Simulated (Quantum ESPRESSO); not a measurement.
**Ge K-edge XANES of GeSe2 (I-4)**

Wanted: the Ge K-edge spectrum of GeSe2 (I-4), site by site, with its photon-energy scale.

Method: X-ray absorption near-edge structure, plane-wave PAW PBE, one-electron final states by a Lanczos continued fraction, in Quantum ESPRESSO 7.5.

**1. Set-up**

It takes space group I-4 (No. 82, tetragonal). Conventional cell: a = 5.507 Å, b = 5.507 Å, c = 9.937 Å, α = 90.00°, β = 90.00°, γ = 90.00°. Nearest to Se lie 2 Ge at 2.35 to 2.38 Å. Nearest to Ge lie 4 Se at 2.38 Å. Nearest to Ge lie 4 Se at 2.35 Å. Farther neighbours and most contacts between anions are not listed.

**2. Ground state of the crystal**

A plain self-consistent run shows whether there is a gap, which decides the set-up of the core-hole run.

File scf.in:

```
&control
   calculation='scf', prefix='x', pseudo_dir='../pp', outdir='tmp', tprnfor=.true.
/
&system
   ibrav=0, nat=6, ntyp=3, nbnd=20
   ecutwfc=40, ecutrho=220
   occupations='smearing', smearing='mv', degauss=0.015
/
&electrons
   conv_thr=6.0e-08, electron_maxstep=120
   mixing_beta=0.5
/
ATOMIC_SPECIES
Se 1.0 Se.pbe-n-kjpaw.UPF
Ge3 1.0 Ge.pbe-nx-kjpaw.UPF
Ge4 1.0 Ge.pbe-nx-kjpaw.UPF
CELL_PARAMETERS angstrom
  -2.75365000 2.75365000 4.96870000
  2.75365000 -2.75365000 4.96870000
  2.75365000 2.75365000 -4.96870000
ATOMIC_POSITIONS crystal
Se   0.63800000 0.61180000 0.50620000
Se   0.86820000 0.36200000 0.97380000
Se   0.10560000 0.13180000 0.49380000
Se   0.38820000 0.89440000 0.02620000
Ge3  0.25000000 0.75000000 0.50000000
Ge4  0.50000000 0.50000000 0.00000000
K_POINTS automatic
7 7 7 0 0 0
```

File Se.pbe-n-kjpaw.ld1.in:

```
&input
   title='Se', zed=34., rel=1, iswitch=3, dft='PBE',
   config='[Ar] 4s2 4p4 3d10 4d-1'
/
&inputp
   file_pseudopw='Se.pbe-n-kjpaw.UPF', author='',
   lpaw=.true.,
   pseudotype=3,
   lloc=2,
   which_augfun='PSQ',
   rmatch_augfun_nc=.true.,
   nlcc=.true.,
   new_core_ps=.true.,
   rcore=1.8,
   tm=.true.,
   lgipaw_reconstruction=.true., use_paw_as_gipaw=.true.
/
5
4S  1  0  2.00  0.00  1.50  1.90  0.0
4S  1  0  0.00  0.30  1.50  1.90  0.0
4P  2  1  4.00  0.00  1.50  1.90  0.0
4P  2  1  0.00  0.30  1.50  1.90  0.0
4D  3  2 -2.00  0.50  1.90  1.90  0.0
```

File Ge.pbe-nx-kjpaw.ld1.in:

```
&input
   title='Ge', zed=32., rel=1, iswitch=3, dft='PBE',
   config='[Ar] 4s2 4p2 3d10 4d-1'
/
&inputp
   file_pseudopw='Ge.pbe-nx-kjpaw.UPF', author='',
   lpaw=.true.,
   pseudotype=3,
   lloc=2,
   which_augfun='PSQ',
   rmatch_augfun_nc=.true.,
   nlcc=.true.,
   new_core_ps=.true.,
   rcore=1.8,
   tm=.true.,
   lgipaw_reconstruction=.true., use_paw_as_gipaw=.true.
/
5
4S  1  0  2.00  0.00  1.50  1.70  0.0
4S  1  0  0.00  0.30  1.50  1.70  0.0
4P  2  1  2.00  0.00  1.50  2.00  0.0
4P  2  1  0.00  2.00  1.50  2.00  0.0
4D  3  2  -2.00  0.50  2.20  2.20  0.0
```

The run is started by

```sh
$ OMP_NUM_THREADS=1 mpirun --oversubscribe --bind-to none -np 4 pw.x -nk 4 -in scf.in > scf.out
```

The program printed:

```text
     [... banner and references ...]
using ibrav=0 with symmetry is DISCOURAGED, use correct ibrav instead

     G-vector sticks info
     --------------------

     Using Slab Decomposition

     bravais-lattice index     =            0
     lattice parameter (alat)  =      11.9297  a.u.
     unit-cell volume          =    1016.9904 (a.u.)^3
     number of atoms/cell      =            6
     number of atomic types    =            3
     number of electrons       =        32.00
     number of Kohn-Sham states=           20
     kinetic-energy cutoff     =      40.0000  Ry
     charge density cutoff     =     220.0000  Ry
     scf convergence threshold =      6.0E-08
     mixing beta               =       0.5000
     number of iterations used =            8  plain     mixing
     Exchange-correlation= SLA  PW   PBX  PBC
                           (   1   4   3   4   0   0   0)

     celldm(1)=  11.929719  celldm(2)=   0.000000  celldm(3)=   0.000000
     celldm(4)=   0.000000  celldm(5)=   0.000000  celldm(6)=   0.000000

     crystal axes: (cart. coord. in units of alat)
               a(1) = (  -0.436192   0.436192   0.787066 )
               a(2) = (   0.436192  -0.436192   0.787066 )
               a(3) = (   0.436192   0.436192  -0.787066 )

     reciprocal axes: (cart. coord. in units 2 pi/alat)
               b(1) = (  0.000000  1.146285  0.635270 )
               b(2) = (  1.146285  0.000000  0.635270 )
               b(3) = (  1.146285  1.146285  0.000000 )

     PseudoPot. #1 for Se:     Pseudo is Projector augmented-wave + core cor, Zval =  6.0

     PseudoPot. #2 for Ge:     Pseudo is Projector augmented-wave + core cor, Zval =  4.0

     PseudoPot. #3 for Ge:     Pseudo is Projector augmented-wave + core cor, Zval =  4.0

     atomic species   valence    mass     pseudopotential
     Se                6.00     1.00000     Se( 1.00)
     Ge3               4.00     1.00000     Ge( 1.00)
     Ge4               4.00     1.00000     Ge( 1.00)

      4 Sym. Ops. (no inversion) found

   Cartesian axes

     site n.     atom                  positions (alat units)
         1        Se     tau(   1) = (   0.2093720   0.2322285   0.5852626  )
         2        Se     tau(   2) = (   0.2039632   0.6455637   0.2018038  )
         3        Se     tau(   3) = (   0.2268197   0.2039632  -0.2018038  )
         4        Se     tau(   4) = (   0.2322285  -0.2093720   0.9888703  )
         5        Ge3    tau(   5) = (   0.4361917  -0.0000000   0.3935332  )
         6        Ge4    tau(   6) = (   0.0000000   0.0000000   0.7870665  )

     number of k points=    52  Marzari-Vanderbilt smearing, width (Ry)=  0.0150
                       cart. coord. in units 2pi/alat
        k(    1) = (   0.0000000   0.0000000   0.0000000), wk =   0.0058309
        k(    2) = (   0.1637550   0.1637550   0.0000000), wk =   0.0233236
        k(    3) = (   0.3275100   0.3275100   0.0000000), wk =   0.0233236
        k(    4) = (   0.4912650   0.4912650   0.0000000), wk =   0.0233236
        k(    5) = (   0.1637550   0.0000000   0.0907529), wk =   0.0466472
[...]
k(   50) = (   0.4912650   0.1637550   0.0000000), wk =   0.0233236
        k(   51) = (   0.6550200   0.3275100   0.0000000), wk =   0.0233236
        k(   52) = (   0.8187750   0.1637550  -0.0000000), wk =   0.0233236

     Dense  grid:    56057 G-vectors     FFT dimensions: (  60,  60,  60)

     Smooth grid:    34677 G-vectors     FFT dimensions: (  50,  50,  50)

     Initial potential from superposition of free atoms

     starting charge      31.9982, renormalised to      32.0000
     Starting wfcs are   24 randomized atomic wfcs
     Checking if some PAW data can be deallocated...

     per-process dynamical memory:    62.5 Mb

     Self-consistent Calculation

     iteration #  1     ecut=    40.00 Ry     beta= 0.50
     Davidson diagonalization with overlap
[...]
k = 0.1638-0.3275 0.2723 (  4334 PWs)   bands (ev):

[...]
k =-0.0000-0.0000 0.1815 (  4331 PWs)   bands (ev):

[...]
k = 0.0000-0.1638 0.2723 (  4347 PWs)   bands (ev):

[...]
k =-0.0000-0.3275 0.3630 (  4348 PWs)   bands (ev):

[...]
k = 0.1638-0.1638 0.3630 (  4354 PWs)   bands (ev):

[...]
k =-0.0000 0.6550-0.1815 (  4344 PWs)   bands (ev):

[...]
k =-0.9825-0.3275-0.1815 (  4355 PWs)   bands (ev):

[...]
k =-0.0000 0.4913-0.0908 (  4349 PWs)   bands (ev):

[...]
k = 0.1638 0.6550-0.0908 (  4348 PWs)   bands (ev):

[...]
k =-0.8188-0.3275-0.0908 (  4350 PWs)   bands (ev):

[...]
k =-0.0000 0.3275-0.0000 (  4347 PWs)   bands (ev):

[...]
k = 0.1638 0.4913-0.0000 (  4340 PWs)   bands (ev):

[...]
k = 0.3275 0.6550-0.0000 (  4341 PWs)   bands (ev):

[...]
k =-0.0000-0.1638 0.4538 (  4366 PWs)   bands (ev):

[...]
k =-0.0000 0.8188-0.0908 (  4348 PWs)   bands (ev):

[...]
k =-0.9825-0.1638-0.0908 (  4369 PWs)   bands (ev):

[...]
k =-0.0000 0.6550 0.0000 (  4334 PWs)   bands (ev):

[...]
k =-0.0000-0.0000 0.5445 (  4371 PWs)   bands (ev):

[...]
k =-0.0000 0.9825-0.0000 (  4380 PWs)   bands (ev):

[...]
k = 0.1638 0.3275-0.0908 (  4335 PWs)   bands (ev):

[...]
k = 0.3275 0.4913-0.0908 (  4334 PWs)   bands (ev):

[...]
k = 0.1638 0.4913-0.1815 (  4350 PWs)   bands (ev):

[...]
k = 0.3275 0.6550-0.1815 (  4332 PWs)   bands (ev):

[...]
k = 0.1638 0.6550-0.2723 (  4347 PWs)   bands (ev):

[...]
k =-0.3275 0.1638-0.2723 (  4334 PWs)   bands (ev):

[...]
k = 0.3275 0.4913-0.2723 (  4351 PWs)   bands (ev):

[...]
k =-0.3275-0.9825 0.1815 (  4355 PWs)   bands (ev):

[...]
k = 0.6550 0.1638 0.0908 (  4348 PWs)   bands (ev):

[...]
k = 0.4913 0.1638 0.0000 (  4340 PWs)   bands (ev):

[...]
7.0087   7.3742   8.4613   8.7977

          k = 0.6550 0.3275 0.0000 (  4341 PWs)   bands (ev):

[...]
1.1303   1.5958   2.2602   2.6609   3.4493   3.6962   4.1642   4.5658
     6.6139   6.9794   8.5034   8.9009

          k = 0.8188 0.1638-0.0000 (  4356 PWs)   bands (ev):

    -8.8330  -8.6574  -7.8858  -7.6732  -3.1117  -2.6233   0.5270   0.6370
     1.4127   1.6086   2.2572   2.3804   3.0653   3.6477   3.8295   4.4439
     6.5964   6.8960   7.7755   8.2869

     the Fermi energy is     5.5500 ev

     WARNING: integrated charge=    32.00000363, expected=    32.00000000

!    total energy              =   -1085.62816539 Ry
     total all-electron energy =    -27836.840076 Ry
     estimated scf accuracy    <          7.5E-09 Ry
     smearing contrib. (-TS)   =       0.00000004 Ry
     internal energy E=F+TS    =   -1085.62816543 Ry

     The total energy is F=E-TS. E is the sum of the following terms:
     one-electron contribution =      12.13224459 Ry
     hartree contribution      =      10.03689198 Ry
     xc contribution           =     -38.98790553 Ry
     ewald contribution        =     -85.53941270 Ry
     one-center paw contrib.   =    -983.26998377 Ry

     convergence has been achieved in   8 iterations

     Forces acting on atoms (cartesian axes, Ry/au):

     atom    1 type  1   force =     0.00990419    0.01305216   -0.00194150
     atom    2 type  1   force =    -0.01305216    0.00990419    0.00194150
     atom    3 type  1   force =    -0.00990419   -0.01305216   -0.00194150
     atom    4 type  1   force =     0.01305216   -0.00990419    0.00194150
     atom    5 type  2   force =     0.00000000    0.00000000    0.00000000
     atom    6 type  3   force =     0.00000000    0.00000000    0.00000000

     Total force =     0.032998     Total SCF correction =     0.000079

     XML data file, charge density, pseudopotentials, collected wavefunctions

=------------------------------------------------------------------------------=
   JOB DONE.
=------------------------------------------------------------------------------=
```

It took 26 s on 4 MPI ranks of Arm Neoverse V1, shared host; peak memory 0.13 GiB; 1.7 min of CPU time.

Absorbing atoms carry a label of their own (element plus a letter or digit), as the spectrum program needs them as separate species.

The mesh shows a gap of 1.14 eV, so the hole is first treated in a charged cell, without the excited electron.

**3. Spectrum without a core hole, Ge atom 5**

Without a hole the spectrum is the empty density of states of the right symmetry on the absorber, weighted by matrix elements. It needs only the small cell and serves as the baseline.

The absorber has 4 Se at 2.38 Å (distorted tetrahedral, site symmetry -4).

File xspectra.in:

```
&input_xspectra
   calculation='xanes_dipole', edge='K'
   prefix='x', outdir='tmp', xiabs=2, xe0=5.4202
   xonly_plot=.false., x_save_file='xanes.sav'
   xniter=3000, xcheck_conv=20, xerror=0.005
   xcoordcrys=.false., xepsilon(1)=1, xepsilon(2)=0, xepsilon(3)=0
/
&plot
   xnepoint=413, xemin=-10, xemax=45, terminator=.true., cut_occ_states=.true.
   xgamma=0.4
/
&pseudos
   filecore='../Ge.wfc'
/
&cut_occ
   cut_desmooth=0.1, cut_stepl=0.05, cut_stepu=0.05, cut_ierror=1e-5
/
5 5 5 0 0 0
```

The run is started by

```sh
$ OMP_NUM_THREADS=1 mpirun --oversubscribe --bind-to none -np 4 xspectra.x -nk 4 -in xspectra.in > xspectra.out
```

The program printed:

```text
     [... banner and references ...]
Reading input_file

     calculation: xanes_dipole

     xepsilon  [cartesian coordinates]:   1.000000   0.000000   0.000000

     xonly_plot: FALSE
        => complete calculation: Lanczos + spectrum plot

     filecore (core-wavefunction file): ../Ge.wfc

     main plot parameters:
        cut_occ_states: TRUE
        gamma_mode:  constant
        -> using xgamma [eV]:  0.40
        xemin [eV]: -10.00
        xemax [eV]:  45.00
        xnepoint:  413
        xe0 [eV]:   5.420200 (energy zero read in input file)

[...]
x_save_file name:
     ->  xanes.sav
     x_save_file version:  2

     ... End STEP 1 ...

     ... Begin STEP 2 ...

     The spectrum is calculated using the following parameters:
        xe0 [eV]:    5.4202
        the occupied states are elimintate from the spectrum
        xemin [eV]: -10.00
        xemax [eV]:  45.00
        xnepoint:  413
        constant broadening parameter [eV]:    0.400
        Core level energy [eV]: -0.1110E+05
         (from electron binding energy of neutral atoms in X-ray data booklet)

     Cross-section successfully written in xanes.dat

     ... End STEP 2 ...

                                END JOB XSpectra
```

Run time: 1.7 min. Hardware: 4 MPI ranks; peak memory 0.1 GiB; 6.9 min of CPU time.

The core hole lives too briefly for so narrow a line (tabulated full width 2.0 eV). The run keeps xgamma small, and the tables are broadened afterwards: Lorentzian half width 0.98 eV up to 4 eV, rising linearly to 1.75 eV at 25 eV (not a setting of the program: the run's 0.4 eV curve was folded afterwards with a further Lorentzian).

The Ge K spectrum, Ge atom 5, no core hole (energy from the lowest empty level; intensity scaled to a mean of 1 over the first 20 eV; folded afterwards to Lorentzian half width 0.98 eV up to 4 eV, rising linearly to 1.75 eV at 25 eV; the points at xe0, where the cut of filled states can leave a spike, are interpolated; polarised curves are means over the symmetry-equivalent atoms):

```csv
E (eV),isotropic,ε ⊥ c,ε ∥ c
-2.00,0.15,0.14,0.16
-1.25,0.19,0.18,0.21
-0.50,0.27,0.26,0.31
0.25,0.43,0.40,0.49
1.00,0.69,0.64,0.79
1.75,1.11,1.02,1.28
2.50,1.64,1.48,1.96
3.25,1.88,1.72,2.19
4.00,1.80,1.78,1.85
4.75,1.53,1.69,1.20
5.50,1.15,1.31,0.82
6.25,0.95,1.08,0.71
7.00,0.94,1.04,0.74
7.75,0.97,1.05,0.82
8.50,0.98,1.00,0.93
9.25,0.96,0.93,1.02
10.00,0.95,0.91,1.03
10.75,0.94,0.92,1.00
11.50,0.93,0.91,0.97
12.25,0.90,0.87,0.95
13.00,0.88,0.86,0.93
13.75,0.85,0.84,0.87
14.50,0.81,0.82,0.80
15.25,0.79,0.81,0.76
16.00,0.79,0.81,0.74
16.75,0.78,0.80,0.74
17.50,0.78,0.79,0.75
18.25,0.79,0.79,0.77
19.00,0.80,0.79,0.80
19.75,0.80,0.79,0.82
20.50,0.79,0.78,0.82
21.25,0.78,0.78,0.80
22.00,0.78,0.77,0.79
22.75,0.77,0.77,0.77
23.50,0.76,0.77,0.74
24.25,0.76,0.77,0.74
25.00,0.76,0.77,0.74
25.75,0.76,0.76,0.74
26.50,0.75,0.75,0.75
27.25,0.75,0.74,0.76
28.00,0.76,0.75,0.78
28.75,0.76,0.75,0.78
29.50,0.75,0.74,0.77
30.25,0.74,0.73,0.75
31.00,0.73,0.72,0.75
31.75,0.72,0.71,0.75
```

Main maxima below 30 eV (height): 3.3 eV (1.88) and 8.3 eV (0.98). A K edge sees empty p states on the absorber.

**4. Spectrum without a core hole, Ge atom 6**

Without a hole the spectrum is the empty density of states of the right symmetry on the absorber, weighted by matrix elements. It needs only the small cell and serves as the baseline.

The absorber has 4 Se at 2.35 Å (tetrahedral, site symmetry -4).

Edit xspectra.in of step 3 so:

```diff
@@ -2,3 +2,3 @@
    calculation='xanes_dipole', edge='K'
-   prefix='x', outdir='tmp', xiabs=2, xe0=5.4202
+   prefix='x', outdir='tmp', xiabs=3, xe0=5.4202
    xonly_plot=.false., x_save_file='xanes.sav'
```

The program printed:

```text
     [... banner and references ...]
Reading input_file

     calculation: xanes_dipole

     xepsilon  [cartesian coordinates]:   1.000000   0.000000   0.000000

     xonly_plot: FALSE
        => complete calculation: Lanczos + spectrum plot

     filecore (core-wavefunction file): ../Ge.wfc

     main plot parameters:
        cut_occ_states: TRUE
        gamma_mode:  constant
        -> using xgamma [eV]:  0.40
        xemin [eV]: -10.00
        xemax [eV]:  45.00
        xnepoint:  413
        xe0 [eV]:   5.420200 (energy zero read in input file)

[...]
x_save_file name:
     ->  xanes.sav
     x_save_file version:  2

     ... End STEP 1 ...

     ... Begin STEP 2 ...

     The spectrum is calculated using the following parameters:
        xe0 [eV]:    5.4202
        the occupied states are elimintate from the spectrum
        xemin [eV]: -10.00
        xemax [eV]:  45.00
        xnepoint:  413
        constant broadening parameter [eV]:    0.400
        Core level energy [eV]: -0.1110E+05
         (from electron binding energy of neutral atoms in X-ray data booklet)

     Cross-section successfully written in xanes.dat

     ... End STEP 2 ...

                                END JOB XSpectra
```

Elapsed: 1.8 min, on 4 MPI ranks; peak memory 0.09 GiB.

The Ge K spectrum, Ge atom 6, no core hole (energy from the lowest empty level; intensity scaled to a mean of 1 over the first 20 eV; folded afterwards to Lorentzian half width 0.98 eV up to 4 eV, rising linearly to 1.75 eV at 25 eV; the points at xe0, where the cut of filled states can leave a spike, are interpolated; polarised curves are means over the symmetry-equivalent atoms):

```csv
E (eV),isotropic,ε ⊥ c,ε ∥ c
-2.0,0.14,0.13,0.14
-1.5,0.16,0.16,0.16
-1.0,0.20,0.19,0.20
-0.5,0.25,0.25,0.25
0.0,0.32,0.32,0.32
0.5,0.44,0.44,0.43
1.0,0.59,0.60,0.59
1.5,0.81,0.81,0.81
2.0,1.11,1.10,1.13
2.5,1.45,1.38,1.59
3.0,1.75,1.58,2.07
3.5,1.91,1.69,2.35
4.0,1.90,1.76,2.18
4.5,1.72,1.75,1.65
5.0,1.44,1.58,1.18
5.5,1.17,1.31,0.89
6.0,1.01,1.13,0.77
6.5,0.96,1.07,0.75
7.0,0.98,1.07,0.79
7.5,0.99,1.06,0.85
8.0,0.99,1.03,0.91
8.5,0.98,0.98,0.97
9.0,0.96,0.93,1.02
9.5,0.96,0.91,1.05
10.0,0.96,0.92,1.04
10.5,0.97,0.94,1.02
11.0,0.98,0.96,1.01
11.5,0.97,0.95,1.00
12.0,0.94,0.92,0.98
12.5,0.92,0.91,0.96
13.0,0.91,0.89,0.93
13.5,0.88,0.88,0.89
14.0,0.85,0.86,0.85
14.5,0.83,0.84,0.81
15.0,0.81,0.82,0.78
15.5,0.81,0.83,0.77
16.0,0.81,0.82,0.77
16.5,0.80,0.82,0.76
17.0,0.79,0.81,0.76
17.5,0.79,0.80,0.77
18.0,0.79,0.80,0.78
18.5,0.80,0.80,0.80
19.0,0.81,0.80,0.82
19.5,0.81,0.80,0.84
20.0,0.81,0.80,0.84
20.5,0.81,0.80,0.83
21.0,0.79,0.79,0.81
21.5,0.78,0.78,0.79
22.0,0.78,0.78,0.78
22.5,0.77,0.78,0.77
23.0,0.77,0.78,0.76
23.5,0.77,0.78,0.75
24.0,0.77,0.79,0.75
24.5,0.77,0.79,0.75
25.0,0.77,0.78,0.75
25.5,0.77,0.78,0.75
26.0,0.76,0.77,0.75
26.5,0.76,0.76,0.75
27.0,0.75,0.75,0.75
27.5,0.76,0.75,0.77
28.0,0.77,0.76,0.78
28.5,0.77,0.76,0.79
29.0,0.76,0.75,0.78
29.5,0.75,0.74,0.77
30.0,0.74,0.73,0.76
30.5,0.73,0.73,0.75
31.0,0.73,0.72,0.74
31.5,0.72,0.71,0.74
32.0,0.72,0.71,0.74
```

Main maxima below 30 eV (height): 3.7 eV (1.93). 

**5. Cell without a hole, the energy reference**

The photon energy needs a difference of total energies, so the cell and mesh of the coming hole run are first run without a hole.

File scf.in:

```
&control
   calculation='scf', prefix='x', pseudo_dir='../pp', outdir='tmp', tprnfor=.true.
/
&system
   ibrav=0, nat=6, ntyp=2, nbnd=20
   ecutwfc=40, ecutrho=220
   occupations='fixed'
/
&electrons
   conv_thr=6.0e-08, electron_maxstep=120
   mixing_beta=0.5
/
ATOMIC_SPECIES
Se 1.0 Se.pbe-n-kjpaw.UPF
Ge 1.0 Ge.pbe-nx-kjpaw.UPF
CELL_PARAMETERS angstrom
  0.00000000 -5.50730000 0.00000000
  -5.50730000 0.00000000 0.00000000
  2.75365000 -2.75365000 -4.96870000
ATOMIC_POSITIONS crystal
Se   0.10560000 0.38820000 0.25640000
Se   0.38820000 0.63800000 0.74360000
Se   0.63800000 0.86820000 0.25640000
Se   0.86820000 0.10560000 0.74360000
Ge   0.25000000 0.25000000 0.50000000
Ge   0.50000000 0.50000000 0.00000000
K_POINTS automatic
4 4 4 0 0 0
```

The run is started by

```sh
$ OMP_NUM_THREADS=1 mpirun --oversubscribe --bind-to none -np 4 pw.x -nk 4 -in scf.in > scf.out
```

The program printed:

```text
     [... banner and references ...]
[banner, memory and clock lines left out]
using ibrav=0 with symmetry is DISCOURAGED, use correct ibrav instead

     G-vector sticks info

     bravais-lattice index     =            0
     lattice parameter (alat)  =      10.4073  a.u.
     unit-cell volume          =    1016.9904 (a.u.)^3
     number of atoms/cell      =            6
     number of atomic types    =            2
     number of electrons       =        32.00
[...]
atom    1 type  1   force =     0.00995035    0.01281134   -0.00194786
     atom    2 type  1   force =    -0.01281134    0.00995035    0.00194786
     atom    3 type  1   force =    -0.00995035   -0.01281134   -0.00194786
     atom    4 type  1   force =     0.01281134   -0.00995035    0.00194786
     atom    5 type  2   force =     0.00000000    0.00000000    0.00000000
     atom    6 type  2   force =     0.00000000    0.00000000    0.00000000

     Total force =     0.032676     Total SCF correction =     0.000074

     XML data file, charge density, pseudopotentials, collected wavefunctions
[key lines of the parts left out:]
!    total energy              =   -1085.62789805 Ry
convergence has been achieved in   8 iterations
```

Wall time 8.2 s (4 MPI ranks); peak memory 0.1 GiB.

Reference energy: -378739.500 eV with the cores included.

(Part 1 of 3 ends here.)

[Banner, clock and machine lines of the logs are left out without a mark of their own.]

[Logs are printed without paths, hosts, clocks, repeated set-up lines and the standing remarks that a program may print on its own settings, such as how far it seeks lower states.]

[Hosts, paths, dates, database ids (printed as entryN), source tags and the programs' standing remarks are cut or masked in the printed files.]

[Lists of maxima count a maximum above −3 eV only where it reaches 4 % of the highest in the window and stands out from its surroundings by 2 % of it (1.5 % where it reaches 55 %); shoulders and weaker maxima are passed over, and of the rest the first, up to two pre-edge ones and the few strongest are named.]
